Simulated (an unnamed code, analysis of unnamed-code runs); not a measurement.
# The vacancy V_S in MgS (Fm-3m) at charge +1, part 2 of 2

How does the lattice of MgS (Fm-3m) respond to V_S at charge +1, and which states lie at the filling edge? The model is a cell of 54 host atoms with 1 S taken out.

unnamed code; plane-wave PAW DFT, LDA; relaxation and single points of a defect supercell at fixed charge in a uniform background.

So far: The structure; Geometry, LDA.

## 3. Single point

Level of this step: plane-wave PAW DFT, LDA; single point of a charged defect supercell on the structure relaxed with LDA (unnamed code).

The relaxed structure is kept and the sampling changed to a 2×2×2 shifted mesh. This run also reports how far each state near the gap is spread, and the spin density at the nuclei.

The sampling is now a 2×2×2 shifted mesh.

The input, qp1_M1.point/input.yaml:

```yaml
crystal:
  checkpoint: "../qp1_M1.relax_smeared.run"
  host: checkpoint
total_charge: 1
basis:
  ecutwfc: 420
  xc_grid: 2
hamiltonian:
  xc: lda
kpoints:
  mp_grid: { grid: [2, 2, 2], shift: [0.5, 0.5, 0.5] }
magnetization:
  spin_polarized: true
  initial_magnetization: 1
  spin_locking: { lock_magnetization: hard }
scf:
  occupations: { method: fermi_dirac, width: 0.01 }
  max_iter: 80
output:
  forces: true
  eigenvalues: true
  charged_corrections:
    epsilon: 5.53
    static_epsilon: 14.81
    defect_position: [0.5, 0.5, 0.5]
  eigenstates: { localisation: true }
  populations: true
  efg: {}
  band_densities: [{ bands: [v1, v1] }, { bands: [c1, c1] }]
  write_density: true
  write_potential: true
  volumetric_format: npy
checkpoint:
  write: "../qp1_M1.point.run"
  compress: false
  write_wavefunctions: false
  write_every: 100000
```

Launch:

```
$ dft run input.yaml --threads 4 --pin off --max-ram 7536MiB --backend cpu --events-out ev --progress --plain --runs-dir out
```

Numbers of over 12 decimals in the logs are rounded to 6 here.

Output:

```text
[...]
crystal.checkpoint: the structure is that of <dir>, a `relax` run, at its step 4: its result, under lda at a charge of 1 e; 53 atoms read, 0 with a starting moment; no density is read with it (checkpoint.read); crystal.structure_sha256 for this input is
[...]
Crystal: 53 atoms, lattice volume = 910.378 Å³
Basis set: ecut = 420 eV, 17933 PW (Γ), exchange–correlation on 150×150×150 points (8 copies of the dense FFT grid, shifted against one another)
Bands: 266, of which v1, the nominal top of the filled ones, is band 213 counted from 1 (212 counted from 0)
Symmetry: 1 space group operations
[...]
k-points: 4 of 8 (time reversal used)
[...]
Starting moments: Σ|m| = 1 μB on 53 of 53 sites
[...]
SCF iter   8: F=-74037.246977 eV  HF=-74037.246977 eV  |F-HF|=1.41e-8  |Δ(HF+E_count)|=   8.70e-8  Δρ=5.84e-7 (↑5.84e-7 ↓5.78e-7)  dr2=1.99e-8  dr2_m=2.85e-12  M=1.000 μB ∫|m|=1.011 μB  ethr=2.35e-11  ⟨swp⟩=17.2  Hψ=17069  notcnv=0
SCF 1 converged in 8 iterations: F = -74037.246977 eV  dr2 = 1.99e-8
[...]
SCF converged after 8 iterations
Stability checked in part: among states of this total moment the steps that led to this state did not find it unstable. No probe was made; neither looks for a lower state of another moment (fixed_total_moment; see scf.lower_state_search)
Magnetization: 1.0000 μB (213.0000 up, 212.0000 down)
Absolute magnetization: 1.0108 μB (∫|ρ↑−ρ↓|, with the PAW one-centre terms)
[...]
Per-site moments (μB) at R_I (Å): [(-3.559449560489728e-5, 1.047299), (0.000109378, 1.056007), (0.00175586, 1.055951), [... 50 left out ...]
Free energy (F): -74037.246977 eV
[...]
Internal energy: -74037.246977 eV  (E = F + TS)
E sigma→0 (E₀):  -74037.246977 eV
Fermi energy:    8.312724 (↑ 8.879766, ↓ 7.397515) eV
[...]
--- Forces (eV/Å), atoms counted from 1 ---
  atom   1  Mg     0.00081333     0.00064159     0.00107775
  atom   2  S     -0.00386532    -0.00533068    -0.00147797
  [... 25 atoms left out ...]
  atom  28  Mg    -0.00247427    -0.00319656     0.05539267
  atom  29  S      0.01351341     0.02015806     0.00539885
  [... 2 atoms left out ...]
  atom  32  Mg    -0.00472562     0.05588340    -0.00185260
  [... 1 atom left out ...]
  atom  34  Mg    -0.05540785     0.00087757     0.00140470
  [... 4 atoms left out ...]
  atom  39  S     -0.01784627     0.01130254     0.00320770
  [... 3 atoms left out ...]
  atom  43  S     -0.01546110    -0.00051437     0.02056218
  atom  44  Mg     0.05657681    -0.00117686    -0.00328673
  atom  45  S      0.00319708     0.01452021     0.01831177
  atom  46  Mg     0.00149553    -0.05717019    -0.00213956
  [... 3 atoms left out ...]
  atom  50  Mg     0.00185296     0.00244156    -0.05709773
  [... 3 atoms left out ...]
  max |Σ_I F_I| component: 1.43e-7 eV/Å
--- PAW observables at the nuclei: V_zz in 10²¹ V/m², potentials from the cell's mean, atoms counted from 1 ---
  [... 54 lines on atoms farther from the defect left out ...]
  atom  28  Mg V_zz =    +0.842906   η = 0.0190   by run symmetry: allowed
            electrostatic potential = -1100.608511 V   contact ρ = 7714.237526 e/Å³   contact ρ_s (e/Å³): all electrons +0.251189, valence +0.249700
  atom  29  S  V_zz =    +1.587083   η = 0.4026   by run symmetry: allowed
[...]
atom  32  Mg V_zz =    +0.846248   η = 0.0221   by run symmetry: allowed
[...]
atom  34  Mg V_zz =    +0.847418   η = 0.0451   by run symmetry: allowed
[...]
atom  39  S  V_zz =    +1.490093   η = 0.4948   by run symmetry: allowed
[...]
atom  43  S  V_zz =    +1.489477   η = 0.4892   by run symmetry: allowed
[...]
atom  44  Mg V_zz =    +0.844441   η = 0.0351   by run symmetry: allowed
[...]
atom  45  S  V_zz =    +1.580026   η = 0.4024   by run symmetry: allowed
[...]
atom  46  Mg V_zz =    +0.845623   η = 0.0177   by run symmetry: allowed
[...]
atom  50  Mg V_zz =    +0.846948   η = 0.0187   by run symmetry: allowed
[...]
--- Charged-cell corrections in eV (Makov–Payne, q = +1.000 e, ε = 5.530 of the electrons, 14.810 with the ions) ---
[...]
E_corr1          = +0.387998  (monopole, q²α_M/2εL)
  F Makov-Payne    = n/a  (the rows are of the electrons' constant alone; dft place-levels tells what screens the charge)
[...]
--- Band table (eV; the first three rows and the last of 8) ---
[...]
[... further k-points left out ...]
--- Löwdin populations: 53 sites ---
  site symbol       q [e]    m [muB]
     0     Mg      8.5540     0.0010
     1      S      7.2707     0.0002
  [... 25 atoms left out ...]
    27     Mg      8.6212     0.0646
    28      S      7.2637     0.0131
  [... 2 atoms left out ...]
    31     Mg      8.6210     0.0643
  [... 1 atom left out ...]
    33     Mg      8.6210     0.0644
  [... 4 atoms left out ...]
    38      S      7.2638     0.0139
  [... 3 atoms left out ...]
    42      S      7.2638     0.0139
    43     Mg      8.6211     0.0645
    44      S      7.2637     0.0131
    45     Mg      8.6210     0.0644
  [... 3 atoms left out ...]
    49     Mg      8.6208     0.0642
  [... 3 atoms left out ...]
  spilling = 0.010362 (of n_electrons = 425.000000)
--- Band densities, each state counted as filled ---
  window                                       electrons  max residual (eV)  cut levels
  bands: [v1, v1]                    1.000000 + 1.000000             3.8e-4           0
  bands: [c1, c1]                    1.000000 + 1.000000             2.7e-4           0
```

Elapsed: 60 s, on 4 threads of Intel Xeon 6975P-C (Granite Rapids), shared host; peak memory 4.6 GiB; 3.8 min of CPU time.

In the SCF lines HF is the Harris–Foulkes energy and dr2 the Hartree energy of the density residual, in eV; the loop may stop once dr2 is under the threshold and the program's other checks hold. Hψ counts applications of the Hamiltonian.

Under LDA at a 2×2×2 shifted mesh the largest force component on this structure is 0.06 eV/Å.

From eigenstates.tsv, first k-point; energies on the run's zero. The participation number counts the atoms that a state is spread over, of 53; bands count from 0.

```tsv
spin	band	energy (eV)	occupation	participation	largest share on	share
down	206	5.963	1.00	23.1	S20	0.08
down	207	5.996	1.00	29.0	S16	0.05
down	208	6.102	1.00	30.4	S2	0.05
down	209	6.102	1.00	30.4	S2	0.05
down	210	6.378	1.00	29.9	S35	0.05
down	211	6.378	1.00	29.9	S4	0.05
down	212	8.410	0.00	15.3	Mg28	0.10
down	213	10.064	0.00	36.6	Mg1	0.07
down	214	10.084	0.00	36.6	Mg42	0.06
down	215	10.084	0.00	36.6	Mg38	0.06
down	216	10.322	0.00	35.3	Mg27	0.07
up	207	5.988	1.00	29.2	S16	0.05
up	208	6.094	1.00	30.6	S2	0.05
up	209	6.094	1.00	30.6	S2	0.05
up	210	6.372	1.00	29.6	S35	0.05
up	211	6.372	1.00	29.6	S4	0.05
up	212	7.872	1.00	14.6	Mg28	0.10
up	213	10.000	0.00	35.5	Mg1	0.06
up	214	10.069	0.00	37.4	Mg42	0.06
up	215	10.069	0.00	37.4	Mg38	0.06
up	216	10.273	0.00	34.2	Mg27	0.07
up	217	10.372	0.00	38.3	Mg15	0.06
```

Under LDA at the first k-point of a 2×2×2 shifted mesh, the highest filled state is spin up, spread over 15 of 53 atoms, and the lowest empty one, 0.54 eV above it, is spin down, spread over 15 of 53 atoms.

Löwdin populations of the atoms near the centre, and their excess over far atoms of the same element, which can also hold differences between inequivalent host sites (the log counts sites from 0):

```tsv
atom	distance from the centre (Å)	electrons	excess
Mg46	2.67	8.621	0.059
Mg44	2.67	8.621	0.059
Mg50	2.67	8.621	0.059
Mg28	2.68	8.621	0.059
Mg34	2.68	8.621	0.059
Mg32	2.68	8.621	0.059
S45	3.58	7.264	-0.012
S39	3.58	7.264	-0.012
```

The atoms' spheres hold 0.26 of the 1 μB, none over 0.02 μB.

Isotropic hyperfine couplings from the contact spin densities (Fermi contact term with core polarisation, no dipolar part), the largest:

```tsv
atom	isotope	distance from the centre (Å)	contact spin density (e/Å³)	A (MHz)
Mg28	25Mg	2.68	0.251	-10.2
Mg44	25Mg	2.67	0.250	-10.1
Mg46	25Mg	2.67	0.249	-10.1
Mg34	25Mg	2.68	0.249	-10.1
Mg32	25Mg	2.68	0.249	-10.1
Mg50	25Mg	2.67	0.248	-10.1
S22	33S	3.59	0.123	6.3
S29	33S	3.59	0.123	6.3
S45	33S	3.58	0.123	6.2
S26	33S	3.59	0.123	6.2
```

Spin density in the ac plane at fractional y = 0.500, through the centre, with atoms of S within 0.45 Å of it.

Ten even steps from '_' (-0.01 × 1e-2 e/Å³) to '@' (3.50 × 1e-2 e/Å³), each cell a mean:
```
______________________________________________________________
__......____________________......____________________________
____..::..____________________::::____________________________
______________________________________________________________
____________....______________________________________________
____________..________________________________________________
____________________........__________________________________
__________________..::--------::..____________________________
__________________::--==++**++++==::..________________________
__________________::==++####%%##**++--..______________________
____..____________::--**##%%@@@@%%##++--..____________..______
__....::..__..____..--++##%%@@@@@@%%##++--..____..____::....__
____......____..____..--++##@@@@@@@@%%**==::______..__......__
______________________..--++##%%%%%%%%**++--..________________
________________________..--==****##****==--..________________
__________________________..::--====++==--::..________________
______________________________....::::::::..__________________
______________________________________________________________
____________________________..__________________....__________
________________________________________________..____________
____________________________....______________________::..____
____________________________..::::____________________::::..__
______________________________....______________________....__
______________________________________________________________
```
Columns run along a (10.9 Å), rows up along c (10.9 Å). Atoms in or near the plane, at fractional coordinates: S at (0.17, 0.17), S at (0.17, 0.50), S at (0.17, 0.83), S at (0.50, 0.17), S at (0.50, 0.83), S at (0.83, 0.17), S at (0.83, 0.50), S at (0.83, 0.83).

Electrostatic potential energy in the ac plane at fractional y = 0.500, through the centre, with atoms of S within 0.45 Å of it. With pseudopotentials it is smooth inside the atoms' cores, unlike the true potential.

Ten even steps from '_' (-30 eV) to '@' (11 eV), each cell a mean:
```
@@@@@@@@@@@@@@@@@@@@@@@@@@@@@@@@@@@@@@@@@@@@@@@@@@@@@@@@@@@@@@
@@@@%%##**%%@@@@@@@@@@@@%%##**##@@@@@@@@@@@@@@##****%%@@@@@@@@
@@@@##::__..++%%@@@@@@@@%%--__..==%%@@@@@@@@%%++..__::**@@@@@@
@@@@##::__..__==%%@@@@@@%%--__..__--%%@@@@@@@@++__......**@@@@
@@@@@@**....__..##@@@@@@@@##::______**@@@@@@@@%%==__..__--%%@@
@@@@@@@@##--::--##@@@@@@@@@@##==::::**%%@@@@@@@@%%**--::++%%@@
@@@@@@@@@@@@%%%%%%@@@@@@@@@@@@@@%%%%%%@@@@@@@@@@@@@@%%%%%%@@@@
@@@@@@@@@@@@@@@@@@@@@@@@@@@@@@@@@@@@@@@@@@@@@@@@@@@@@@@@@@@@@@
@@@@@@@@@@@@@@@@@@@@@@@@@@@@@@@@@@@@@@@@@@@@@@@@@@@@@@@@@@@@@@
@@@@%%##**%%@@@@@@@@@@@@@@@@@@@@@@@@@@@@@@@@@@##**##%%@@@@@@@@
@@@@##::__..==%%@@@@@@@@@@@@@@@@@@@@@@@@@@@@%%==____::##@@@@@@
@@@@##::__..__--%%@@@@@@@@@@@@@@@@@@@@@@@@@@@@++__......##@@@@
@@@@@@**..____..**@@@@@@@@@@@@@@@@@@@@@@@@@@@@%%--______==%%@@
@@@@@@@@##==::--##@@@@@@@@@@@@@@@@@@@@@@@@@@@@@@%%++--::++%%@@
@@@@@@@@@@@@%%%%@@@@@@@@@@@@@@@@@@@@@@@@@@@@@@@@@@@@%%%%%%@@@@
@@@@@@@@@@@@@@@@@@@@@@@@@@@@@@@@@@@@@@@@@@@@@@@@@@@@@@@@@@@@@@
@@@@@@@@@@@@@@@@@@@@@@@@@@@@@@@@@@@@@@@@@@@@@@@@@@@@@@@@@@@@@@
@@@@%%****%%@@@@@@@@@@@@%%**++##%%@@@@@@@@@@%%##++**%%@@@@@@@@
@@@@**..__..++%%@@@@@@@@%%--____--##@@@@@@@@%%==____::**@@@@@@
@@@@##..__..__==%%@@@@@@%%--__..__::##@@@@@@@@++__......**@@@@
@@@@@@**..____..##@@@@@@@@##--______++@@@@@@@@%%==______==%%@@
@@@@@@@@##==::==##@@@@@@@@@@%%++----##@@@@@@@@@@%%**----**%%@@
@@@@@@@@@@@@%%%%@@@@@@@@@@@@@@@@%%%%@@@@@@@@@@@@@@@@@@%%%%@@@@
@@@@@@@@@@@@@@@@@@@@@@@@@@@@@@@@@@@@@@@@@@@@@@@@@@@@@@@@@@@@@@
```
Columns run along a (10.9 Å; values clipped at the 3rd and 97th percentile), rows up along c (10.9 Å). Atoms in or near the plane, at fractional coordinates: S at (0.17, 0.17), S at (0.17, 0.50), S at (0.17, 0.83), S at (0.50, 0.17), S at (0.50, 0.83), S at (0.83, 0.17), S at (0.83, 0.50), S at (0.83, 0.83).

Valence density in the ac plane at fractional y = 0.500, through the centre, with atoms of S within 0.45 Å of it. It is the smooth field of the valence electrons, not physical close to the nuclei.

Values in units of 1e-1 e/Å³, 13 rows by 16 columns, each cell a mean:
```
1.5 3.3 3.4 1.5 0.8 1.2 2.8 3.7 2.0 0.8 0.9 2.3 4.1 2.9 1.1 0.7
1.9 7.8 9.0 7.4 2.1 1.3 5.7 9.8 8.1 3.2 1.0 3.5 9.8 8.3 5.6 1.3
1.1 4.3 8.2 9.5 5.4 1.3 2.7 8.1 8.5 7.7 1.7 1.6 6.6 7.9 9.7 3.0
0.8 1.0 2.9 5.2 3.5 1.1 0.7 2.1 4.8 4.3 1.6 0.8 1.4 3.7 4.7 2.3
1.2 2.1 1.9 1.2 0.9 0.6 0.4 0.5 0.7 0.9 1.0 1.6 2.2 1.5 1.0 0.9
1.9 7.1 8.9 5.4 1.4 0.5 0.4 0.4 0.4 0.4 0.9 3.7 9.0 7.9 3.1 0.9
1.3 5.8 7.7 9.0 4.7 0.9 0.4 0.4 0.4 0.4 0.6 2.4 8.5 6.6 8.8 2.2
0.8 1.4 5.0 7.7 4.6 1.2 0.5 0.4 0.4 0.4 0.4 0.7 2.6 6.7 7.1 2.7
1.0 1.2 1.2 1.4 1.3 1.1 1.2 1.1 0.7 0.4 0.6 1.1 1.3 1.3 1.5 1.2
2.0 5.7 6.5 2.9 0.9 1.3 4.5 7.3 4.5 1.3 0.9 3.3 7.1 5.7 1.9 0.8
1.7 7.8 7.6 8.6 3.2 1.2 4.9 9.1 7.8 5.5 1.3 3.1 9.5 6.8 7.6 1.8
0.9 2.7 7.6 9.6 5.1 1.2 1.5 5.8 9.0 7.2 1.9 1.1 4.4 8.5 8.6 2.9
0.8 0.8 1.5 2.6 2.1 1.0 0.8 1.1 2.0 2.2 1.3 0.8 1.0 1.8 2.4 1.5
```
Columns run along a (10.9 Å), rows up along c (10.9 Å). Atoms in or near the plane, at fractional coordinates: S at (0.17, 0.17), S at (0.17, 0.50), S at (0.17, 0.83), S at (0.50, 0.17), S at (0.50, 0.83), S at (0.83, 0.17), S at (0.83, 0.50), S at (0.83, 0.83).

From the caveats of place-levels on the LDA run of this state at a 2×2×2 shifted mesh, each cut to its opening words:

- charge +1 (1 μB): its alignment with the host at atomic sites is doubtful: the cell is too small to show whether the defect's potential has decayed: take a larger one

## 4. Results

```json
{
  "charge": "+1",
  "total moment": "1.00 μB, locked in the input",
  "energy gained in the first finished relaxation of this state as set up": "0.71 eV, from the randomly displaced start",
  "largest displacement from the ideal sites": "0.11 Å",
  "atoms nearest to the centre": "Mg 2.67, Mg 2.67, Mg 2.67, Mg 2.68, Mg 2.68, Mg 2.68 Å",
  "highest filled state at the first k-point": "spin up, spread over 15 of 53 atoms",
  "lowest empty state at the first k-point": "0.54 eV above it, spin down, spread over 15 of 53 atoms",
  "largest contact hyperfine coupling": "-10.2 MHz (25Mg, Mg28)"
}
```

What this shows: At charge +1 the cell relaxes by 0.71 eV from its start (a figure that depends in part on that start) in its first finished relaxation; after the last one (LDA) atoms stand up to 0.11 Å from the ideal sites; at the first k-point the highest filled state is spread over 15 of 53 atoms and the lowest empty one lies 0.54 eV above it. place-levels (LDA) holds charge +1 at 1 μB. The energy fell by 0.709 eV from the randomly displaced start; against the sites as typed, Mg50 ends farthest off, by 0.11 Å, once the mean shift is taken out. Against a neutral run at the same places, place-levels reads the difference in charge as narrow (1.08 Å where it is widest against the cell, wide from 1.54 Å); the carrier so read can be that of either run. Limits: LDA makes the gap too small and tends to spread out bound carriers.

[Logs are printed without paths, hosts, clocks, repeated set-up lines and the standing remarks that a program may print on its own settings, such as how far it seeks lower states.]

[Hosts, paths, dates, database ids (printed as entryN), source tags and the programs' standing remarks are cut or masked in the printed files.]

[A defect's name tells the site on which it was built; relaxed atoms can leave that site.]

[For some hosts the program warned that the k-mesh of the response run may be too coarse for force constants and the static dielectric constant; such warnings are not shown here.]
